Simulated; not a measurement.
# CaO (Fm-3m): V_O, q = +1

Wanted: the geometry of V_O at charge +1 in CaO (Fm-3m), and the states that it brings. We take a cell of 54 host atoms with 1 O taken out.

Program: an electronic-structure code. Level of theory: plane-wave PAW DFT, r2SCAN; relaxation and single points of a defect supercell at fixed charge in a uniform background. Results are calculated unless marked as measured.

**1. The structure**

The cell holds 53 atoms: 27 Ca and 26 O. Its edges and angles: a = 10.325 Å, b = 10.325 Å, c = 10.325 Å, α = 60.0°, β = 60.0°, γ = 60.0°. It derives from CaO (space group Fm-3m). Nearest the centre at fractional (0.500, 0.500, 0.500): Ca28 at 2.43 Å, Ca32 at 2.43 Å, Ca44 at 2.43 Å, Ca34 at 2.43 Å, Ca50 at 2.43 Å, Ca46 at 2.43 Å, O12 at 3.44 Å, O16 at 3.44 Å. The cell carries charge +1.

The host's dielectric constants go in as inputs: 3.85 for the electrons alone, 16.67 with the ions, computed on the host (DFPT, PBEsol, on the r2SCAN cell), and a cell off the functional's own equilibrium shifts the ionic part.

The relaxed host is scaled by +1.5 % along all axes; the dielectric constants are those of the unstrained host.

The cell's shortest repeat is 10.3 Å.

The run is spin-polarised, with the moment locked to 1 μB.

**2. Relaxing the atoms, r2SCAN**

Each atom starts 0.05 Å or so off its site in a random direction: a symmetric start keeps its symmetry, and would miss off-centre moves and Jahn–Teller distortions. Forces are taken at one point at (¼, ¼, ¼). The cell holds 1 electron fewer than the neutral one, with a uniform background that keeps it neutral on the whole. The electron count is odd, so at least one spin is unpaired; this run locks the moment at 1 μB.

The input, qp1_M1.relax/input.yaml:

```yaml
crystal:
  lattice:
    - [0.0, 7.30097332, 7.30097332]
    - [7.30097332, 0.0, 7.30097332]
    - [7.30097332, 7.30097332, 0.0]
  atoms:
    - { symbol: Ca, position: [0.0, 0.0, 0.0] }
    - { symbol: O, position: [0.16666667, 0.16666667, 0.16666667] }
    - { symbol: Ca, position: [0.0, 0.0, 0.33333333] }
    - { symbol: O, position: [0.16666667, 0.16666667, 0.5] }
    - { symbol: Ca, position: [0.0, 0.0, 0.66666667] }
    - { symbol: O, position: [0.16666667, 0.16666667, 0.83333333] }
    - { symbol: Ca, position: [0.0, 0.33333333, 0.0] }
    - { symbol: O, position: [0.16666667, 0.5, 0.16666667] }
    - { symbol: Ca, position: [0.0, 0.33333333, 0.33333333] }
    - { symbol: O, position: [0.16666667, 0.5, 0.5] }
    - { symbol: Ca, position: [0.0, 0.33333333, 0.66666667] }
    - { symbol: O, position: [0.16666667, 0.5, 0.83333333] }
    - { symbol: Ca, position: [0.0, 0.66666667, 0.0] }
    - { symbol: O, position: [0.16666667, 0.83333333, 0.16666667] }
    - { symbol: Ca, position: [0.0, 0.66666667, 0.33333333] }
    - { symbol: O, position: [0.16666667, 0.83333333, 0.5] }
    - { symbol: Ca, position: [0.0, 0.66666667, 0.66666667] }
    - { symbol: O, position: [0.16666667, 0.83333333, 0.83333333] }
    - { symbol: Ca, position: [0.33333333, 0.0, 0.0] }
    - { symbol: O, position: [0.5, 0.16666667, 0.16666667] }
    - { symbol: Ca, position: [0.33333333, 0.0, 0.33333333] }
    - { symbol: O, position: [0.5, 0.16666667, 0.5] }
    - { symbol: Ca, position: [0.33333333, 0.0, 0.66666667] }
    - { symbol: O, position: [0.5, 0.16666667, 0.83333333] }
    - { symbol: Ca, position: [0.33333333, 0.33333333, 0.0] }
    - { symbol: O, position: [0.5, 0.5, 0.16666667] }
    - { symbol: Ca, position: [0.33333333, 0.33333333, 0.33333333] }
    - { symbol: Ca, position: [0.33333333, 0.33333333, 0.66666667] }
    - { symbol: O, position: [0.5, 0.5, 0.83333333] }
    - { symbol: Ca, position: [0.33333333, 0.66666667, 0.0] }
    - { symbol: O, position: [0.5, 0.83333333, 0.16666667] }
    - { symbol: Ca, position: [0.33333333, 0.66666667, 0.33333333] }
    - { symbol: O, position: [0.5, 0.83333333, 0.5] }
    - { symbol: Ca, position: [0.33333333, 0.66666667, 0.66666667] }
    - { symbol: O, position: [0.5, 0.83333333, 0.83333333] }
    - { symbol: Ca, position: [0.66666667, 0.0, 0.0] }
    - { symbol: O, position: [0.83333333, 0.16666667, 0.16666667] }
    - { symbol: Ca, position: [0.66666667, 0.0, 0.33333333] }
    - { symbol: O, position: [0.83333333, 0.16666667, 0.5] }
    - { symbol: Ca, position: [0.66666667, 0.0, 0.66666667] }
    - { symbol: O, position: [0.83333333, 0.16666667, 0.83333333] }
    - { symbol: Ca, position: [0.66666667, 0.33333333, 0.0] }
    - { symbol: O, position: [0.83333333, 0.5, 0.16666667] }
    - { symbol: Ca, position: [0.66666667, 0.33333333, 0.33333333] }
    - { symbol: O, position: [0.83333333, 0.5, 0.5] }
    - { symbol: Ca, position: [0.66666667, 0.33333333, 0.66666667] }
    - { symbol: O, position: [0.83333333, 0.5, 0.83333333] }
    - { symbol: Ca, position: [0.66666667, 0.66666667, 0.0] }
    - { symbol: O, position: [0.83333333, 0.83333333, 0.16666667] }
    - { symbol: Ca, position: [0.66666667, 0.66666667, 0.33333333] }
    - { symbol: O, position: [0.83333333, 0.83333333, 0.5] }
    - { symbol: Ca, position: [0.66666667, 0.66666667, 0.66666667] }
    - { symbol: O, position: [0.83333333, 0.83333333, 0.83333333] }
  host:
    repeats: [3, 3, 3]
    atoms:
      - { symbol: Ca, position: [0.0, 0.0, 0.0] }
      - { symbol: O, position: [0.5, 0.5, 0.5] }
total_charge: 1
basis:
  ecutwfc: 500
  xc_grid: 2
hamiltonian:
  xc: r2scan
  pseudopotentials: { kind: paw, paw: { folder: soft_1 } }
kpoints:
  mp_grid: { grid: [1, 1, 1], shift: [0.25, 0.25, 0.25] }
magnetization:
  spin_polarized: true
  initial_magnetization: 1
  spin_locking: { lock_magnetization: hard }
scf:
  occupations: { method: fixed }
  max_iter: 60
output:
  forces: true
  charged_corrections:
    epsilon: 3.85
    static_epsilon: 16.67
    defect_position: [0.5, 0.5, 0.5]
relax:
  f_tol: 0.02
  max_steps: 80
  random_displacement: { amplitude: 0.05, seed: 8287 }
checkpoint:
  write: "../qp1_M1.relax.run"
  compress: false
  write_wavefunctions: true
  write_every: 100000
```

Launch:

```
$ dft run input.yaml --threads 4 --pin off --max-ram 15073MiB --backend cpu --events-out ev --progress --plain --runs-dir out
```

Numbers of over 12 decimals in the logs are rounded to 6 here.

The log of the run:

```text
[... repeated set-up lines and file paths are left out, and long positions are rounded to six places ...]
Warning: This run holds its total moment fixed (magnetization.spin_locking.lock_magnetization: hard) and mixes its density by anderson or broyden (scf.mixing.algorithm, typed or taken by auto). [...]
Engine: dft, aarch64-unknown-linux-gnu
Pseudopotentials: kind: paw
Pseudopotential: Ca, paw, valence charge 10, recommended cutoff 500 eV (meta_gga), soft_1/Ca.paw
Pseudopotential: O, paw, valence charge 6, recommended cutoff 500 eV (meta_gga), soft_1/O.paw
Functional definition: r2SCAN
  parameter k0 = 0.174
  parameter k1 = 0.065
  parameter a1 = 4.9479
  exchange = r2scan_x(k0 = k0, k1 = k1, a1 = a1)
  correlation = r2scan_c
Crystal: 53 atoms, lattice volume = 778.345 Å³
Basis set: ecut = 500 eV, 19795 PW (Γ), exchange–correlation on 160×160×160 points (8 copies of the dense FFT grid, shifted against one another)
Bands: 266, of which v1, the nominal top of the filled ones, is band 213 counted from 1 (212 counted from 0)
Symmetry: 1 space group operations
k-points: 1
Non-local potential: Ca, projectors of the file, l = 0: 3, l = 1: 2, l = 2: 2
Non-local potential: O, projectors of the file, l = 0: 2, l = 1: 2, l = 2: 1
PAW form: soft (Blöchl's): semilocal exchange-correlation on the pseudo side does not see the compensation charge
PAW frozen core: Ca, regenerated for the run's functional (the file was generated under x = pbe(κ = 0.804, μ = 0.219515), c = pbe(β = 0.066725))
PAW frozen core: O, regenerated for the run's functional (the file was generated under x = pbe(κ = 0.804, μ = 0.219515), c = pbe(β = 0.066725))
PAW one-centre angular grid: Ca, 302 points (default); XC on 160 Gauss nodes
PAW one-centre angular grid: O, 302 points (default); XC on 160 Gauss nodes
Initial density: superposition of atomic densities (chi_scale 0.1, normalization cell, long waves kept (reshape's long-wave potential 0.36 eV rms))
Starting moments: Σ|m| = 1 μB on 53 of 53 sites
Initial wavefunctions: pseudopotential atomic-orbital guess
Functional: x = r2scan, c = r2scan; τ floored in thin density (d = 2e-4 eV/Å³)
SCF iter   1: F=—  HF=-64081.132105 eV  |F-HF|=—  |Δ(HF+E_count)|=         —  Δρ=4.54e-2 (↑4.49e-2 ↓4.54e-2)  dr2=5.83e1  dr2_τ=3.00e-1  dr2_m=3.67e-2  M=1.000 μB ∫|m|=1.055 μB  β_m=1.20  ethr=3.10e-3  ⟨swp⟩=10.5  Hψ=2506  notcnv=0  defer=97
preconditioner: auto → Resta (q_TF=auto, 2.467 Å⁻¹)  ε∞=3.0  [insulator: Δε(μ)=0.244 eV  Ē_g=18.104 eV  n_scr=180 (ndim 8)  ℏωp=25.6 eV  f_vac=0.000  ε∞_Penn≈3.0]
spin=Collinear: Resta preconditioning applied to the charge; magnetization (m = ρ↑ − ρ↓) channel mixes plain (no charge-response kernel on spin).
SCF iter   2: F=—  HF=-64074.481311 eV  |F-HF|=—  |Δ(HF+E_count)|=    6.65e0  Δρ=1.84e-2 (↑1.84e-2 ↓1.83e-2)  dr2=1.12e1  dr2_τ=2.44e-1  dr2_m=8.32e-3  M=1.000 μB ∫|m|=1.175 μB  β_m=1.20  ethr=3.10e-3  ⟨swp⟩=5.0  Hψ=1021  notcnv=0  defer=102  κ⁻¹=1.0e0(r=1)
SCF iter   3: F=—  HF=-64074.034181 eV  |F-HF|=—  |Δ(HF+E_count)|=   4.47e-1  Δρ=1.21e-2 (↑1.21e-2 ↓1.20e-2)  dr2=5.15e0  dr2_τ=5.59e-2  dr2_m=4.11e-4  M=1.000 μB ∫|m|=1.095 μB  β_m=1.20  ethr=2.63e-3  ⟨swp⟩=3.5  Hψ=841  notcnv=0  defer=97  κ⁻¹=3.2e-2(r=2)
SCF iter   4: F=—  HF=-64075.237417 eV  |F-HF|=—  |Δ(HF+E_count)|=    1.20e0  Δρ=4.72e-3 (↑4.69e-3 ↓4.72e-3)  dr2=6.01e-1  dr2_τ=9.60e-3  dr2_m=1.11e-3  M=1.000 μB ∫|m|=1.034 μB  β_m=1.20  ethr=1.21e-3  ⟨swp⟩=2.5  Hψ=941  notcnv=0  defer=97  κ⁻¹=6.6e-3(r=3)
SCF iter   5: F=—  HF=-64075.431821 eV  |F-HF|=—  |Δ(HF+E_count)|=   1.94e-1  Δρ=2.89e-3 (↑2.86e-3 ↓2.89e-3)  dr2=1.44e-1  dr2_τ=3.95e-3  dr2_m=4.80e-5  M=1.000 μB ∫|m|=1.041 μB  β_m=1.20  ethr=1.41e-4  ⟨swp⟩=4.5  Hψ=939  notcnv=0  defer=101  κ⁻¹=7.9e-4(r=4)
SCF iter   6: F=—  HF=-64075.476431 eV  |F-HF|=—  |Δ(HF+E_count)|=   4.46e-2  Δρ=6.34e-4 (↑6.34e-4 ↓5.71e-4)  dr2=6.88e-3  dr2_τ=1.98e-4  dr2_m=1.47e-4  M=1.000 μB ∫|m|=1.045 μB  β_m=1.20  ethr=3.40e-5  ⟨swp⟩=3.5  Hψ=777  notcnv=0  defer=103  κ⁻¹=1.7e-4(r=5)
SCF iter   7: F=—  HF=-64075.482159 eV  |F-HF|=—  |Δ(HF+E_count)|=   5.73e-3  Δρ=2.79e-4 (↑2.79e-4 ↓2.78e-4)  dr2=1.01e-3  dr2_τ=6.26e-5  dr2_m=9.88e-6  M=1.000 μB ∫|m|=1.041 μB  β_m=1.20  ethr=1.62e-6  ⟨swp⟩=2.5  Hψ=857  notcnv=0  defer=103  κ⁻¹=1.8e-5(r=6)
SCF iter   8: F=—  HF=-64075.482809 eV  |F-HF|=—  |Δ(HF+E_count)|=   6.51e-4  Δρ=1.81e-4 (↑1.81e-4 ↓1.80e-4)  dr2=3.67e-4  dr2_τ=2.60e-5  dr2_m=3.09e-6  M=1.000 μB ∫|m|=1.040 μB  β_m=1.20  ethr=2.37e-7  ⟨swp⟩=2.5  Hψ=814  notcnv=0  defer=103  κ⁻¹=4.1e-6(r=7)
SCF iter   9: F=—  HF=-64075.483464 eV  |F-HF|=—  |Δ(HF+E_count)|=   6.55e-4  Δρ=4.38e-5 (↑4.34e-5 ↓4.38e-5)  dr2=2.62e-5  dr2_τ=1.12e-6  dr2_m=3.63e-7  M=1.000 μB ∫|m|=1.040 μB  β_m=1.20  ethr=8.63e-8  ⟨swp⟩=2.0  Hψ=867  notcnv=0  defer=103  κ⁻¹=5.4e-7(r=8)
SCF iter  10: F=—  HF=-64075.483468 eV  |F-HF|=—  |Δ(HF+E_count)|=   3.75e-6  Δρ=1.26e-5 (↑1.26e-5 ↓1.21e-5)  dr2=4.14e-6  dr2_τ=6.00e-8  dr2_m=3.00e-8  M=1.000 μB ∫|m|=1.040 μB  β_m=1.20  ethr=2.35e-9  ⟨swp⟩=3.5  Hψ=1392  notcnv=0  κ⁻¹=8.1e-7(r=8)
SCF iter  11: F=-64075.483470 eV  HF=-64075.483470 eV  |F-HF|=5.45e-7  |Δ(HF+E_count)|=   1.89e-6  Δρ=4.45e-6 (↑4.30e-6 ↓4.45e-6)  dr2=4.47e-7  dr2_τ=1.43e-8  dr2_m=3.58e-9  M=1.000 μB ∫|m|=1.041 μB  ethr=9.74e-10  ⟨swp⟩=3.0  Hψ=1306  notcnv=0
SCF 1 converged in 11 iterations: F = -64075.483470 eV  dr2 = 4.47e-7
  greatest PAW one-centre occupation: 0.995 electrons in one spin orbital (limit 2), on the Ca atom at site 49 (counted from 0), in its partial waves of l = 0
relax step   1: F+E_penalty+E_count = -64075.48347049 eV  Δ(F+E_penalty+E_count) = +0.000e0 eV  max|allowed force component| = 2.071e0 eV/Å  Δτ_max = 0.0000 Å  (11 SCF iters, dr2 threshold 1.00e-5 eV, accepted)
[... the SCF cycles and remarks between the steps are left out from here to the last step ...]
relax step   2: F+E_penalty+E_count = -64076.65893741 eV  Δ(F+E_penalty+E_count) = -1.175e0 eV  max|allowed force component| = 6.599e-1 eV/Å  Δτ_max = 0.1982 Å  (7 SCF iters, dr2 threshold 1.00e-4 eV, accepted)
relax step   3: F+E_penalty+E_count = -64076.89156813 eV  Δ(F+E_penalty+E_count) = -2.326e-1 eV  max|allowed force component| = 1.794e-2 eV/Å  Δτ_max = 0.0533 Å  (7 SCF iters, dr2 threshold 2.72e-5 eV, accepted)
iter 1 solved again at ethr=2.76e-9 eV; its pass at ethr=3.10e-3 eV (dr2=1.17e-5 eV) is discarded
SCF iter   1: F=—  HF=-64076.891562 eV  |F-HF|=—  |Δ(HF+E_count)|=         —  Δρ=3.07e-5 (↑3.05e-5 ↓3.07e-5)  dr2=1.17e-5  dr2_τ=5.66e-7  dr2_m=7.93e-8  M=1.000 μB ∫|m|=1.035 μB  β_m=1.20  ethr=2.76e-9  ⟨swp⟩=1.0  Hψ=1417  notcnv=0  defer=99
SCF iter   2: F=—  HF=-64076.891565 eV  |F-HF|=—  |Δ(HF+E_count)|=   2.73e-6  Δρ=2.23e-5 (↑2.23e-5 ↓2.23e-5)  dr2=6.63e-6  dr2_τ=3.02e-7  dr2_m=2.84e-9  M=1.000 μB ∫|m|=1.035 μB  β_m=1.20  ethr=2.76e-9  ⟨swp⟩=2.0  Hψ=597  notcnv=0  defer=99  κ⁻¹=1.0e0(r=1)
SCF iter   3: F=—  HF=-64076.891571 eV  |F-HF|=—  |Δ(HF+E_count)|=   5.80e-6  Δρ=5.41e-6 (↑5.10e-6 ↓5.41e-6)  dr2=6.18e-7  dr2_τ=1.38e-8  dr2_m=2.23e-8  M=1.000 μB ∫|m|=1.035 μB  β_m=1.20  ethr=1.56e-9  ⟨swp⟩=2.0  Hψ=807  notcnv=0  defer=99  κ⁻¹=3.8e-2(r=2)
SCF iter   4: F=—  HF=-64076.891571 eV  |F-HF|=—  |Δ(HF+E_count)|=   2.21e-8  Δρ=2.87e-6 (↑2.87e-6 ↓2.85e-6)  dr2=2.09e-7  dr2_τ=1.90e-9  dr2_m=1.06e-9  M=1.000 μB ∫|m|=1.035 μB  β_m=1.20  ethr=1.45e-10  ⟨swp⟩=2.0  Hψ=700  notcnv=0  defer=99  κ⁻¹=1.4e-2(r=3)
SCF iter   5: F=-64076.891571 eV  HF=-64076.891571 eV  |F-HF|=2.68e-9  |Δ(HF+E_count)|=   1.38e-8  Δρ=1.07e-6 (↑1.07e-6 ↓1.07e-6)  dr2=2.62e-8  dr2_τ=5.74e-10  dr2_m=5.74e-11  M=1.000 μB ∫|m|=1.035 μB  ethr=2.35e-11  ⟨swp⟩=3.0  Hψ=1390  notcnv=0
SCF 4 converged in 5 iterations: F = -64076.891571 eV  dr2 = 2.62e-8
relax step   4: F+E_penalty+E_count = -64076.89157065 eV  Δ(F+E_penalty+E_count) = -2.523e-6 eV  max|allowed force component| = 1.799e-2 eV/Å  Δτ_max = 0.0000 Å  (5 SCF iters, accepted)
NSCF: frozen V_eff on 1 k-points
the search or the solves at the SCF's close seem to have found levels that the self-consistency loop had missed (the run counts 1). By its estimate they hold under 1e-12 electrons; where the run keeps them, the occupations were computed again with them
iter 1 solved again at ethr=6.19e-12 eV; its pass at ethr=3.10e-3 eV (dr2=2.63e-8 eV) is discarded
SCF iter   1: F=—  HF=-64076.891571 eV  |F-HF|=—  |Δ(HF+E_count)|=         —  Δρ=1.07e-6 (↑1.07e-6 ↓1.07e-6)  dr2=2.63e-8  dr2_τ=5.74e-10  dr2_m=5.73e-11  M=1.000 μB ∫|m|=1.035 μB  β_m=1.20  ethr=6.19e-12  ⟨swp⟩=1.0  Hψ=1476  notcnv=0
SCF iter   2: F=-64076.891571 eV  HF=-64076.891571 eV  |F-HF|=5.31e-10  |Δ(HF+E_count)|=  1.60e-10  Δρ=7.80e-7 (↑7.80e-7 ↓7.79e-7)  dr2=1.49e-8  dr2_τ=2.72e-10  dr2_m=2.12e-12  M=1.000 μB ∫|m|=1.035 μB  ethr=6.18e-12  ⟨swp⟩=2.0  Hψ=965  notcnv=0
SCF 5 converged in 2 iterations: F = -64076.891571 eV  dr2 = 1.49e-8
NSCF: frozen V_eff on 1 k-points
the band table was solved once a step of the walk had ended and its energy, with any forces and stress, was formed, with the checks that follow a solve (1729 applications of the Hamiltonian). They found nothing against the state; [...]
SCF converged after 2 iterations
Stability not checked: this state was not tested for a lower state beside it, because the mixer in use, unlike msr1, does not test its closes by its own steps (another_mixer; see scf.mixing.algorithm and scf.lower_state_search)
Magnetization: 1.0000 μB (213.0000 up, 212.0000 down)
Absolute magnetization: 1.0373 μB (∫|ρ↑−ρ↓|, with the PAW one-centre terms)
Spin contamination: 0.0010 ħ² per cell (⟨S²⟩ above its minimum at these occupations)
Per-site moments (μB) at R_I (Å): [(0.00062288, 1.003233), (6.774528595787605e-5, 1.001467), (0.000557731, 1.001467), [... 50 left out ...]
Free energy (F): -64076.891571 eV
Harris-Foulkes:  -64076.891571 eV  (|F-HF|=5.31e-10)
Internal energy: -64076.891571 eV  (E = F + TS)
E sigma→0 (E₀):  -64076.891571 eV
Fermi energy:    8.663092 (↑ 8.663092, ↓ 6.792578) eV
--- Per-component energies (eV) ---
  E_band       = -3320.820313
  E_kinetic    = 11300.562683
  E_local      = -24971.599109  (includes V_loc(G=0)·N_el)
  E_nonlocal   = 3756.554260
  E_hartree    = 8366.540440
  E_xc         = -5313.069657
  E_vxc        = -7566.414803  (∫ρ·V_xc dr)
  E_paw        = -27795.732659  (= ΣΔE_a)
  E_vpaw       = -3039.928314  (= ΣTr[D̂ρ^β])
  E_aug_tail   = 0.006040  (compensation charges beyond the density's cutoff)
  E_vtau       = 466.917214  (kinetic-family band-sum trace: ∫τ·v_τ [+ j·A + Jᵃ·Aᵃ] dr)
  E_ewald      = -29413.365130
  E_core_change = -6.788439  (= ΣΔE_core)
  E_smearing   = -0.000000  (= −TS)
  E_closure    = 0.000000  (closes the sum)
  E_deformation_potential = 18.348580  (in the stress; not in F)
  Σ components = -64076.891571   (vs F -64076.891571, Δ=0.00e0)
--- Forces (eV/Å), atoms counted from 1 ---
  atom   1  Ca    -0.00149706     0.00136834    -0.00551779
  atom   2  O     -0.00009330     0.00038463     0.00165000
  [... 9 atoms left out ...]
  atom  12  O      0.00015038     0.00030837     0.00043606
  [... 3 atoms left out ...]
  atom  16  O     -0.00023135    -0.00084461     0.00335702
  [... 11 atoms left out ...]
  atom  28  Ca    -0.01000242    -0.00304797    -0.01662199
  atom  29  O     -0.00426078    -0.00179169     0.00598936
  [... 1 atom left out ...]
  atom  31  O     -0.00111956    -0.00224859     0.00589358
  atom  32  Ca    -0.00681224    -0.01032623    -0.01099318
  [... 1 atom left out ...]
  atom  34  Ca     0.01210250     0.00869491     0.00621799
  [... 9 atoms left out ...]
  atom  44  Ca    -0.01186246    -0.00739698    -0.01023039
  [... 1 atom left out ...]
  atom  46  Ca     0.01224949     0.00731596     0.00326543
  [... 3 atoms left out ...]
  atom  50  Ca     0.00665160     0.00897299     0.00799917
  [... 3 atoms left out ...]
  max |Σ_I F_I| component: 1.85e-3 eV/Å
--- Charged-cell corrections in eV (Makov–Payne, q = +1.000 e, ε = 16.670) ---
  F (periodic)     = -64076.891571  (uncorrected; the corrections below are reported, never added to it)
  E_corr1          = +0.135613  (monopole, q²α_M/2εL)
  F Makov-Payne    = -64076.755958  (F + E_corr1; no measured alignment; for a localised charge, not one spread in a band: unchecked)
  no potential alignment in this run, which stands beside a crystal: run the host's input off dft write-host-input, and read the two finished runs by dft place-levels (neither reads a slab, a wire or a sheet, whose cell leaves a vacuum)
--- Band table (eV) ---
  k-point 0 ↑: bands = ["-32.4438", "-32.4263", "-32.4247", "-32.4241", [... 258 left out ...] "14.9518", "15.0303", "15.0313", "15.0317"]
  k-point 0 ↓: bands = ["-32.4166", "-32.3995", "-32.3975", "-32.3969", [... 258 left out ...] "14.9670", "15.0363", "15.0367", "15.0424"]
--- Relaxed structure (4 steps of the walk, 4 accepted, 0 SCFs on fresh bases) ---
  F+E_penalty+E_count = -64076.89157065 eV   max|allowed force component| = 1.799e-2 eV/Å
  atoms:
    - { symbol: Ca, position: [4.940036954680571e-6, 0.001025, -0.000552] }
    - { symbol: O, position: [0.166234, 0.167282, 0.165760] }
    [... 9 atoms left out ...]
    - { symbol: O, position: [0.168525, 0.501012, 0.830857] }
    [... 3 atoms left out ...]
    - { symbol: O, position: [0.168453, 0.832359, 0.499530] }
    [... 11 atoms left out ...]
    - { symbol: Ca, position: [0.324537, 0.325693, 0.674762] }
    - { symbol: O, position: [0.499880, 0.500940, 0.830884] }
    [... 1 atom left out ...]
    - { symbol: O, position: [0.499873, 0.832289, 0.168185] }
    - { symbol: Ca, position: [0.324601, 0.676379, 0.324044] }
    [... 1 atom left out ...]
    - { symbol: Ca, position: [0.324593, 0.676405, 0.674822] }
    [... 9 atoms left out ...]
    - { symbol: Ca, position: [0.675322, 0.325628, 0.324055] }
    [... 1 atom left out ...]
    - { symbol: Ca, position: [0.675515, 0.325508, 0.674799] }
    [... 3 atoms left out ...]
    - { symbol: Ca, position: [0.675337, 0.676375, 0.324103] }
    [... 3 atoms left out ...]
```

Run time: 2.2 min. Hardware: 4 threads of Arm Neoverse V2, shared host; peak memory 3.3 GiB.

Step by step:

```csv
step,energy less that of the first step (eV),largest force component (eV/Å)
1,0.0000,2.0708
2,-1.1755,0.6599
3,-1.4081,0.0179
4,-1.4081,0.0180
```

The atoms that moved most (Å, from the sites as typed, ahead of the random displacement, the mean shift of all atoms taken out):

```csv
atom,dx,dy,dz,length
Ca46,-0.001,0.128,0.001,0.128
Ca50,0.000,0.000,0.128,0.128
Ca34,0.127,0.000,0.001,0.127
Ca32,0.000,-0.127,0.001,0.127
Ca44,-0.127,0.000,0.000,0.127
Ca28,0.000,-0.001,-0.127,0.127
O31,0.000,0.014,-0.015,0.021
O43,0.014,0.000,-0.015,0.020
```

The largest force component ends at 0.0180 eV/Å, within the tolerance of 0.02 eV/Å. The energy fell by 1.41 eV, counted from the randomly displaced start.

The atoms nearest to the centre after the run:

```csv
atom,distance (Å)
Ca28,2.554
Ca46,2.558
Ca44,2.558
Ca34,2.564
Ca32,2.565
Ca50,2.568
O24,3.415
O22,3.415
O39,3.416
O12,3.419
O10,3.420
O29,3.421
O26,3.422
O45,3.423
O43,3.424
O16,3.427
```

(Continued in part 2 of 2.)

[Logs are printed without paths, hosts, clocks, repeated set-up lines and the standing remarks that a program may print on its own settings, such as how far it seeks lower states.]

[Hosts, paths, dates, database ids (printed as entryN), source tags and the programs' standing remarks are cut or masked in the printed files.]

[A defect's name tells the site on which it was built; relaxed atoms can leave that site.]

[For some hosts the program warned that the k-mesh of the response run may be too coarse for force constants and the static dielectric constant; such warnings are not shown here.]
